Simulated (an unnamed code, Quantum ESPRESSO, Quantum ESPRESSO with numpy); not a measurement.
# AgBr: band edges in two programs, part 3 of 4

How far can the band-edge numbers of AgBr be trusted? Compute them twice, with different programs.

Quantum ESPRESSO 7.5 and the unnamed code; DFT LDA, scalar-relativistic, plane waves, PseudoDojo norm-conserving pseudopotentials.

So far, gap on the ground-state mesh (eV): step 2 (ground state, Quantum ESPRESSO) 0.380.

The database entry behind the starting cell differs from later determinations by our own check (about 0.6 % short of the room-temperature cell), so it need not match the best structure at ambient conditions.

**6. Deformation potentials, Quantum ESPRESSO**

Levels of different cells share no zero. Differences between bands need none; single edges are taken against the potential at the nuclei and a deep semicore band.

This step gave:

| Quantity | Value |
| --- | --- |
| bulk modulus | 63.7 GPa |
| conduction volume potential | -4.402 eV, from the deepest semicore band |
| valence volume potential | -4.111 eV, from the deepest semicore band |
| C11 | 97.2 GPa |
| C12 | 46.7 GPa |
| C44 | 7.4 GPa |
| effective acoustic potentials | 4.4 eV, electrons, as the scattering model takes them: the volume part, with a shear part where a uniaxial potential or b and d were obtained; below cubic symmetry the r.m.s. over the strain directions that were run, each counted once |
| volume deformation potential of the gap | -0.29 eV, dE_gap/dlnV |
| pressure coefficient of the gap | 4.6 meV/GPa |

Central differences at +-0.01; hydro per unit volume strain; trig: xy = yz = xz; mean over a degenerate set; potential at the nuclei: smooth potential under a Gaussian of 0.2 Å, mean over atoms; neither reference gives absolute potentials. Deformation, by row:

| strain | band | point | kx (Å⁻¹) | ky (Å⁻¹) | kz (Å⁻¹) | dE/d(strain), from the electrostatic potential at the nuclei (eV) | the same from the deepest semicore band (eV) | lowest branch less the mean (eV) | highest branch less the mean (eV) |
| --- | --- | --- | --- | --- | --- | --- | --- | --- | --- |
| hydro | conduction | Γ | 0 | 0 | 0 | -4.343 | -4.402 | - | - |
| hydro | valence | L | -0.563 | 0.563 | -0.563 | -4.053 | -4.111 | 0 | 0 |
| zz | conduction | Γ | 0 | 0 | 0 | -4.343 | -4.403 | - | - |
| zz | valence | L | -0.563 | 0.563 | -0.563 | -4.051 | -4.111 | -3.466 | 3.466 |
| trig | conduction | Γ | 0 | 0 | 0 | -0.004 | -0.003 | - | - |
| trig | valence | L | -0.563 | 0.563 | -0.563 | 0.297 | 0.298 | -1.934 | 1.934 |
| trig | valence | L | -0.563 | -0.563 | -0.563 | -0.878 | -0.877 | 0 | 0 |

One per cent more volume, by uniform scaling, moves the gap of 0.38 eV by -3 meV.

**7. Zone-centre phonons and dielectric response, Quantum ESPRESSO**

Polar scattering is set by the two dielectric constants and the longitudinal optical modes, which linear response at the zone centre gives.

This step: DFT LDA, scalar-relativistic, plane waves, PseudoDojo norm-conserving pseudopotentials (Quantum ESPRESSO 7.5).

Contents of ph.in:

```
phonons
&INPUTPH
  prefix = 'x'
  outdir = './tmp'
  fildyn = 'g.dyn'
  tr2_ph = 1.0d-16
  epsil  = .true.
/
0.000000000 0.000000000 0.000000000
```

Contents of scf.in:

```
&CONTROL
  calculation = 'scf'
  prefix      = 'x'
  outdir      = './tmp'
  pseudo_dir  = './pseudo'
  tprnfor     = .true.
  tstress     = .true.
/
&SYSTEM
  ibrav       = 0
  nat         = 2
  ntyp        = 2
  ecutwfc     = 86.0
  occupations = 'fixed'
  nbnd        = 15
/
&ELECTRONS
  conv_thr         = 1.0d-12
  mixing_beta      = 0.7
  electron_maxstep = 100
/
ATOMIC_SPECIES
 Ag    107.8682  Ag.upf
 Br     79.9040  Br.upf
CELL_PARAMETERS angstrom
     0.000000000    2.791655800    2.791655800
     2.791655800    0.000000000    2.791655800
     2.791655800    2.791655800    0.000000000
ATOMIC_POSITIONS crystal
 Ag     0.000000000   0.000000000   0.000000000
 Br     0.500000000   0.500000000   0.500000000
K_POINTS automatic
 10 10 10 0 0 0
```

On the command line:

```console
$ OMP_NUM_THREADS=1 mpirun -n 4 ph.x -nk 4 -in ph.in > ph.out
```

The log of the run:

```text
[banner, memory and clock lines left out]
Program PHONON v.7.5

     ./tmp/x.save/

     IMPORTANT: XC functional enforced from input :
     Exchange-correlation= PW
                           (   1   4   0   0   0   0   0)
     Any further DFT definition will be discarded
     Please, verify this is what you really want

     G-vector sticks info

     Reading collected, re-writing distributed wavefunctions in ./tmp/

     Number and degeneracy of irreps per q-point
       N         xq(1)         xq(2)         xq(3)   N irreps
       1   0.000000000   0.000000000   0.000000000       2
        3   3

     Calculation of q =    0.0000000   0.0000000   0.0000000

     phonons

     bravais-lattice index     =            0
     lattice parameter (alat)  =       7.4606  a.u.
     unit-cell volume          =     293.6380 (a.u.)^3
     number of atoms/cell      =            2
     number of atomic types    =            2
     kinetic-energy cut-off    =      86.0000  Ry
     charge density cut-off    =     344.0000  Ry
     convergence threshold     =      1.0E-16
     beta                      =       0.7000
     number of iterations used =            4
     Exchange-correlation= PW
                           (   1   4   0   0   0   0   0)

     celldm(1)=    7.46063  celldm(2)=    0.00000  celldm(3)=    0.00000
     celldm(4)=    0.00000  celldm(5)=    0.00000  celldm(6)=    0.00000

     crystal axes: (cart. coord. in units of alat)
               a(1) = (  0.0000  0.7071  0.7071 )
               a(2) = (  0.7071  0.0000  0.7071 )
               a(3) = (  0.7071  0.7071  0.0000 )

     reciprocal axes: (cart. coord. in units 2 pi/alat)
               b(1) = ( -0.7071  0.7071  0.7071 )
               b(2) = (  0.7071 -0.7071  0.7071 )
               b(3) = (  0.7071  0.7071 -0.7071 )

     Atoms inside the unit cell:

     Cartesian axes

     site n.  atom      mass           positions (alat units)
        1  Ag    107.8682   tau(    1) = (    0.00000    0.00000    0.00000  )
        2  Br     79.9040   tau(    2) = (    0.70711    0.70711    0.70711  )

     Computing dynamical matrix for
                    q = (   0.0000000   0.0000000   0.0000000 )

     49 Sym.Ops. (with q -> -q+G )

     G cutoff =  485.0094  (  31415 G-vectors)     FFT grid: ( 45, 45, 45)
     number of k points=    47
                       cart. coord. in units 2pi/alat
        k(    1) = (   0.0000000   0.0000000   0.0000000), wk =   0.0020000
        k(    2) = (   0.0707107   0.0707107  -0.0707107), wk =   0.0160000
        k(    3) = (   0.1414214   0.1414214  -0.1414214), wk =   0.0160000
        k(    4) = (   0.2121320   0.2121320  -0.2121320), wk =   0.0160000
        k(    5) = (   0.2828427   0.2828427  -0.2828427), wk =   0.0160000
        k(    6) = (  -0.3535534  -0.3535534   0.3535534), wk =   0.0080000
        k(    7) = (   0.1414214  -0.0000000   0.0000000), wk =   0.0120000
        k(    8) = (   0.2121320   0.0707107  -0.0707107), wk =   0.0480000
        k(    9) = (   0.2828427   0.1414214  -0.1414214), wk =   0.0480000
        k(   10) = (   0.3535534   0.2121320  -0.2121320), wk =   0.0480000
        k(   11) = (  -0.2828427  -0.4242641   0.4242641), wk =   0.0480000
        k(   12) = (  -0.2121320  -0.3535534   0.3535534), wk =   0.0480000
        k(   13) = (  -0.1414214  -0.2828427   0.2828427), wk =   0.0480000
        k(   14) = (  -0.0707107  -0.2121320   0.2121320), wk =   0.0480000
        k(   15) = (   0.0000000  -0.1414214   0.1414214), wk =   0.0240000
        k(   16) = (   0.2828427  -0.0000000   0.0000000), wk =   0.0120000
[...]
k(   40) = (   0.0000000  -0.2828427   0.4242641), wk =   0.0480000
        k(   41) = (  -0.1414214  -0.5656854   0.7071068), wk =   0.0480000
        k(   42) = (  -0.0707107  -0.4949747   0.6363961), wk =   0.0960000
        k(   43) = (   0.0000000  -0.4242641   0.5656854), wk =   0.0480000
        k(   44) = (  -0.7071068   0.1414214   0.0000000), wk =   0.0240000
        k(   45) = (  -0.1414214  -0.4242641   0.7071068), wk =   0.0480000
        k(   46) = (  -0.0707107  -0.3535534   0.6363961), wk =   0.0480000
        k(   47) = (  -0.7071068   0.2828427   0.0000000), wk =   0.0240000

     PseudoPot. # 1 for Ag read from file:
     ./pseudo/Ag.upf
     Pseudo is Norm-conserving + core correction, Zval = 19.0
     Using radial grid of 1484 points,  6 beta functions with:
                l(1) =   0
                l(2) =   0
                l(3) =   1
                l(4) =   1
                l(5) =   2
                l(6) =   2

     PseudoPot. # 2 for Br read from file:
     ./pseudo/Br.upf
     Pseudo is Norm-conserving + core correction, Zval =  7.0
     Using radial grid of 1084 points,  6 beta functions with:
                l(1) =   0
                l(2) =   0
                l(3) =   1
                l(4) =   1
                l(5) =   2
                l(6) =   2

     Mode symmetry, O_h (m-3m)  point group:

     Electric field:
     Dielectric constant
     Born effective charges as d Force / d E

     Atomic displacements:
     There are    2 irreducible representations

     Representation     1      3 modes -  To be done

     Representation     2      3 modes -  To be done

     Alpha used in Ewald sum =   2.8000

     Electric Fields Calculation

      thresh= 1.000E-02 alpha_mix =  0.700 |ddv_scf|^2 =  8.240E-08

      thresh= 2.871E-05 alpha_mix =  0.700 |ddv_scf|^2 =  5.054E-09

      thresh= 7.109E-06 alpha_mix =  0.700 |ddv_scf|^2 =  1.107E-10

      thresh= 1.052E-06 alpha_mix =  0.700 |ddv_scf|^2 =  5.012E-12

      thresh= 2.239E-07 alpha_mix =  0.700 |ddv_scf|^2 =  7.745E-14

      thresh= 2.783E-08 alpha_mix =  0.700 |ddv_scf|^2 =  2.703E-15

      thresh= 5.199E-09 alpha_mix =  0.700 |ddv_scf|^2 =  2.083E-18

     End of electric fields calculation

          Dielectric constant in cartesian axis

          (       6.944480756       0.000000000       0.000000000 )
          (       0.000000000       6.944480756       0.000000000 )
          (       0.000000000       0.000000000       6.944480756 )

          Effective charges (d Force / dE) in cartesian axis without acoustic sum rule applied (asr)

           atom    1  Ag    Mean Z*:        1.50939
      Ex  (        1.50939       -0.00000       -0.00000 )
      Ey  (       -0.00000        1.50939       -0.00000 )
      Ez  (       -0.00000       -0.00000        1.50939 )
           atom    2  Br    Mean Z*:       -1.51201
      Ex  (       -1.51201        0.00000        0.00000 )
      Ey  (        0.00000       -1.51201        0.00000 )
      Ez  (       -0.00000        0.00000       -1.51201 )

          Effective charges Sum: Mean:       -0.00261
             -0.00261       -0.00000       -0.00000
             -0.00000       -0.00261       -0.00000
             -0.00000       -0.00000       -0.00261

          Effective charges (d Force / dE) in cartesian axis with asr applied:
           atom    1  Ag    Mean Z*:        1.51070
      E*x (        1.51070       -0.00000       -0.00000 )
      E*y (       -0.00000        1.51070       -0.00000 )
      E*z (       -0.00000       -0.00000        1.51070 )
           atom    2  Br    Mean Z*:       -1.51070
      E*x (       -1.51070        0.00000        0.00000 )
      E*y (        0.00000       -1.51070        0.00000 )
      E*z (        0.00000        0.00000       -1.51070 )

     Representation #   1 modes #   1   2   3

     Self-consistent Calculation

      thresh= 1.000E-02 alpha_mix =  0.700 |ddv_scf|^2 =  1.226E-07

      thresh= 3.501E-05 alpha_mix =  0.700 |ddv_scf|^2 =  1.463E-08

      thresh= 1.209E-05 alpha_mix =  0.700 |ddv_scf|^2 =  1.998E-10

      thresh= 1.414E-06 alpha_mix =  0.700 |ddv_scf|^2 =  3.846E-12

      thresh= 1.961E-07 alpha_mix =  0.700 |ddv_scf|^2 =  4.080E-14

      thresh= 2.020E-08 alpha_mix =  0.700 |ddv_scf|^2 =  1.018E-16

      thresh= 1.009E-09 alpha_mix =  0.700 |ddv_scf|^2 =  3.156E-18

     End of self-consistent calculation

     Convergence has been achieved

     Representation #   2 modes #   4   5   6

     Self-consistent Calculation

      thresh= 1.000E-02 alpha_mix =  0.700 |ddv_scf|^2 =  6.069E-06

      thresh= 2.464E-04 alpha_mix =  0.700 |ddv_scf|^2 =  1.035E-06

      thresh= 1.017E-04 alpha_mix =  0.700 |ddv_scf|^2 =  2.087E-09

      thresh= 4.569E-06 alpha_mix =  0.700 |ddv_scf|^2 =  1.160E-10

      thresh= 1.077E-06 alpha_mix =  0.700 |ddv_scf|^2 =  1.585E-13

      thresh= 3.981E-08 alpha_mix =  0.700 |ddv_scf|^2 =  1.724E-15

      thresh= 4.152E-09 alpha_mix =  0.700 |ddv_scf|^2 =  9.649E-18

     End of self-consistent calculation

     Convergence has been achieved

     Number of q in the star =    1
     List of q in the star:
          1   0.000000000   0.000000000   0.000000000

          Dielectric constant in cartesian axis

          (       6.944480756       0.000000000       0.000000000 )
          (       0.000000000       6.944480756       0.000000000 )
          (       0.000000000       0.000000000       6.944480756 )

          Effective charges (d Force / dE) in cartesian axis without acoustic sum rule applied (asr)

           atom    1  Ag    Mean Z*:        1.50939
      Ex  (        1.50939       -0.00000       -0.00000 )
      Ey  (       -0.00000        1.50939       -0.00000 )
      Ez  (       -0.00000       -0.00000        1.50939 )
           atom    2  Br    Mean Z*:       -1.51201
      Ex  (       -1.51201        0.00000        0.00000 )
      Ey  (        0.00000       -1.51201        0.00000 )
      Ez  (       -0.00000        0.00000       -1.51201 )

          Effective charges Sum: Mean:       -0.00261
             -0.00261       -0.00000       -0.00000
             -0.00000       -0.00261       -0.00000
             -0.00000       -0.00000       -0.00261

          Effective charges (d Force / dE) in cartesian axis with asr applied:
           atom    1  Ag    Mean Z*:        1.51070
      E*x (        1.51070       -0.00000       -0.00000 )
      E*y (       -0.00000        1.51070       -0.00000 )
      E*z (       -0.00000       -0.00000        1.51070 )
           atom    2  Br    Mean Z*:       -1.51070
      E*x (       -1.51070        0.00000        0.00000 )
      E*y (        0.00000       -1.51070        0.00000 )
      E*z (        0.00000        0.00000       -1.51070 )

     Diagonalizing the dynamical matrix

     q = (    0.000000000   0.000000000   0.000000000 )

 **************************************************************************
     freq (    1) =      -0.075417 [THz] =      -2.515637 [cm-1]
     freq (    2) =      -0.075417 [THz] =      -2.515637 [cm-1]
     freq (    3) =      -0.075417 [THz] =      -2.515637 [cm-1]
     freq (    4) =       2.902823 [THz] =      96.827749 [cm-1]
     freq (    5) =       2.902823 [THz] =      96.827749 [cm-1]
     freq (    6) =       2.902823 [THz] =      96.827749 [cm-1]
 **************************************************************************

     Mode symmetry, O_h (m-3m)  point group:

     freq (   1-   3) =         -2.5  [cm-1]   --> T_1u G_15  G_4- I
     freq (   4-   6) =         96.8  [cm-1]   --> T_1u G_15  G_4- I
```

Hardware: 4 MPI ranks of Arm Neoverse V1, shared host.

Numbers from this step:

```
Γ frequencies : -2.52, -2.52, -2.52, 96.83, 96.83, 96.83 cm⁻¹ (negative: imaginary), no sum rule, no LO-TO term
Γ symmetry    : T_1u G_15 G_4- I, T_1u G_15 G_4- I, T_1u G_15 G_4- I, T_1u G_15 G_4- I, T_1u G_15 G_4- I, T_1u G_15 G_4- I
```

ε∞:

```
6.94 0.00 0.00
0.00 6.94 0.00
0.00 0.00 6.94
```

Born charge (rows field, columns displacement), before the sum rule (e), principal values of the symmetric part by kind of site:

| atom | atoms with these values | low | middle | high | mean |
| --- | --- | --- | --- | --- | --- |
| Ag1 | 1 | 1.51 | 1.51 | 1.51 | 1.51 |
| Br2 | 1 | -1.51 | -1.51 | -1.51 | -1.51 |

In full for Br2:

```
-1.51  0.00  0.00
 0.00 -1.51  0.00
 0.00  0.00 -1.51
```

Normalised displacements of the dynamical-matrix file; no sum rule. Modes at Γ, with each element's share of the kinetic energy:

| mode | frequency (cm⁻¹) | symmetry | Ag % | Br % |
| --- | --- | --- | --- | --- |
| 1 | -2.5 | T_1u G_15 G_4- I | 57 | 43 |
| 2 | -2.5 | T_1u G_15 G_4- I | 57 | 43 |
| 3 | -2.5 | T_1u G_15 G_4- I | 57 | 43 |
| 4 | 96.8 | T_1u G_15 G_4- I | 43 | 57 |
| 5 | 96.8 | T_1u G_15 G_4- I | 43 | 57 |
| 6 | 96.8 | T_1u G_15 G_4- I | 43 | 57 |

Displacements in mode 5 (96.8 cm⁻¹), the largest set to 1:
```
Ag1 -0.74  0.01  0.57
Br2  1.00 -0.01 -0.77
```

The ε∞ is isotropic, 6.94. Mean Born charge (rows field, columns displacement), before the sum rule: Ag1 1.51, Br2 -1.51 e.

**8. Modes, infrared intensities and the static constant, Quantum ESPRESSO**

The dynamical matrix is diagonalised with the sum rule, and the modes' dipoles give the ionic part of the static constant.

Contents of dynmat.in:

```
&INPUT
  fildyn = 'g.dyn'
  asr    = 'simple'
  fileig = 'dynmat.eig'
  lperm  = .true.
/
```

On the command line:

```console
$ dynmat.x -in dynmat.in > dynmat.out
```

The log of the run:

```text
[banner, memory and clock lines left out]
Program DYNMAT v.7.5

     Reading Dynamical Matrix from file g.dyn
     ...Force constants read
     ...epsilon and Z* read
     A direction for q was not specified:TO-LO splitting will be absent

     Polarizability (A^3 units)
     multiply by 0.335402 for Clausius-Mossotti correction
        20.583521    0.000000    0.000000
         0.000000   20.583521    0.000000
         0.000000    0.000000   20.583521

     IR activities are in (D/A)^2/amu units

# mode   [cm-1]    [THz]      IR
    1     -0.00   -0.0000    0.0000
    2     -0.00   -0.0000    0.0000
    3     -0.00   -0.0000    0.0000
    4     96.85    2.9036    1.1471
    5     96.85    2.9036    1.1471
    6     96.85    2.9036    1.1471

Electronic dielectric permittivity tensor (relative, adimensional)
         6.944481    0.000000    0.000000
         0.000000    6.944481    0.000000
         0.000000    0.000000    6.944481

 ... with zone-center polar mode contributions
        12.938208    0.000000    0.000000
         0.000000   12.938208    0.000000
         0.000000    0.000000   12.938208
```

This step gave:

```yaml
frequencies: 0, 0, 0, 96.85, 96.85, 96.85 cm⁻¹
```

Unit eigenvectors of the mass-weighted matrix after the sum rule; no LO-TO term. The modes at Γ (shares of kinetic energy by element, %):

| mode | frequency (cm⁻¹) | symmetry | Ag % | Br % |
| --- | --- | --- | --- | --- |
| 1 | 0.0 | T_1u G_15 G_4- I | 57 | 43 |
| 2 | 0.0 | T_1u G_15 G_4- I | 57 | 43 |
| 3 | 0.0 | T_1u G_15 G_4- I | 57 | 43 |
| 4 | 96.8 | T_1u G_15 G_4- I | 43 | 57 |
| 5 | 96.8 | T_1u G_15 G_4- I | 43 | 57 |
| 6 | 96.8 | T_1u G_15 G_4- I | 43 | 57 |

Each mode apart, no LO-TO term. Infrared lines, with heights relative to the strongest:

| position (cm⁻¹) | lines merged | label | IR intensity, relative |
| --- | --- | --- | --- |
| 97 | 3 | T_1u G_15 G_4- I | 100 |

ε₀ (ions relaxed, fixed cell):

```
12.94  0.00  0.00
 0.00 12.94  0.00
 0.00  0.00 12.94
```

The highest mode in this list at Γ, 96.8 cm⁻¹, has its largest share on Br (57 % of the kinetic energy). The strongest infrared line lies at 97 cm⁻¹ (T_1u G_15 G_4- I).

[end of part 3 of 4]

[Launcher and loader lines and one remark on files are left out of these logs.]

[Logs are printed without paths, hosts, clocks, repeated set-up lines and the standing remarks that a program may print on its own settings, such as how far it seeks lower states.]

[Hosts, paths, dates, database ids (printed as entryN), source tags and the programs' standing remarks are cut or masked in the printed files.]
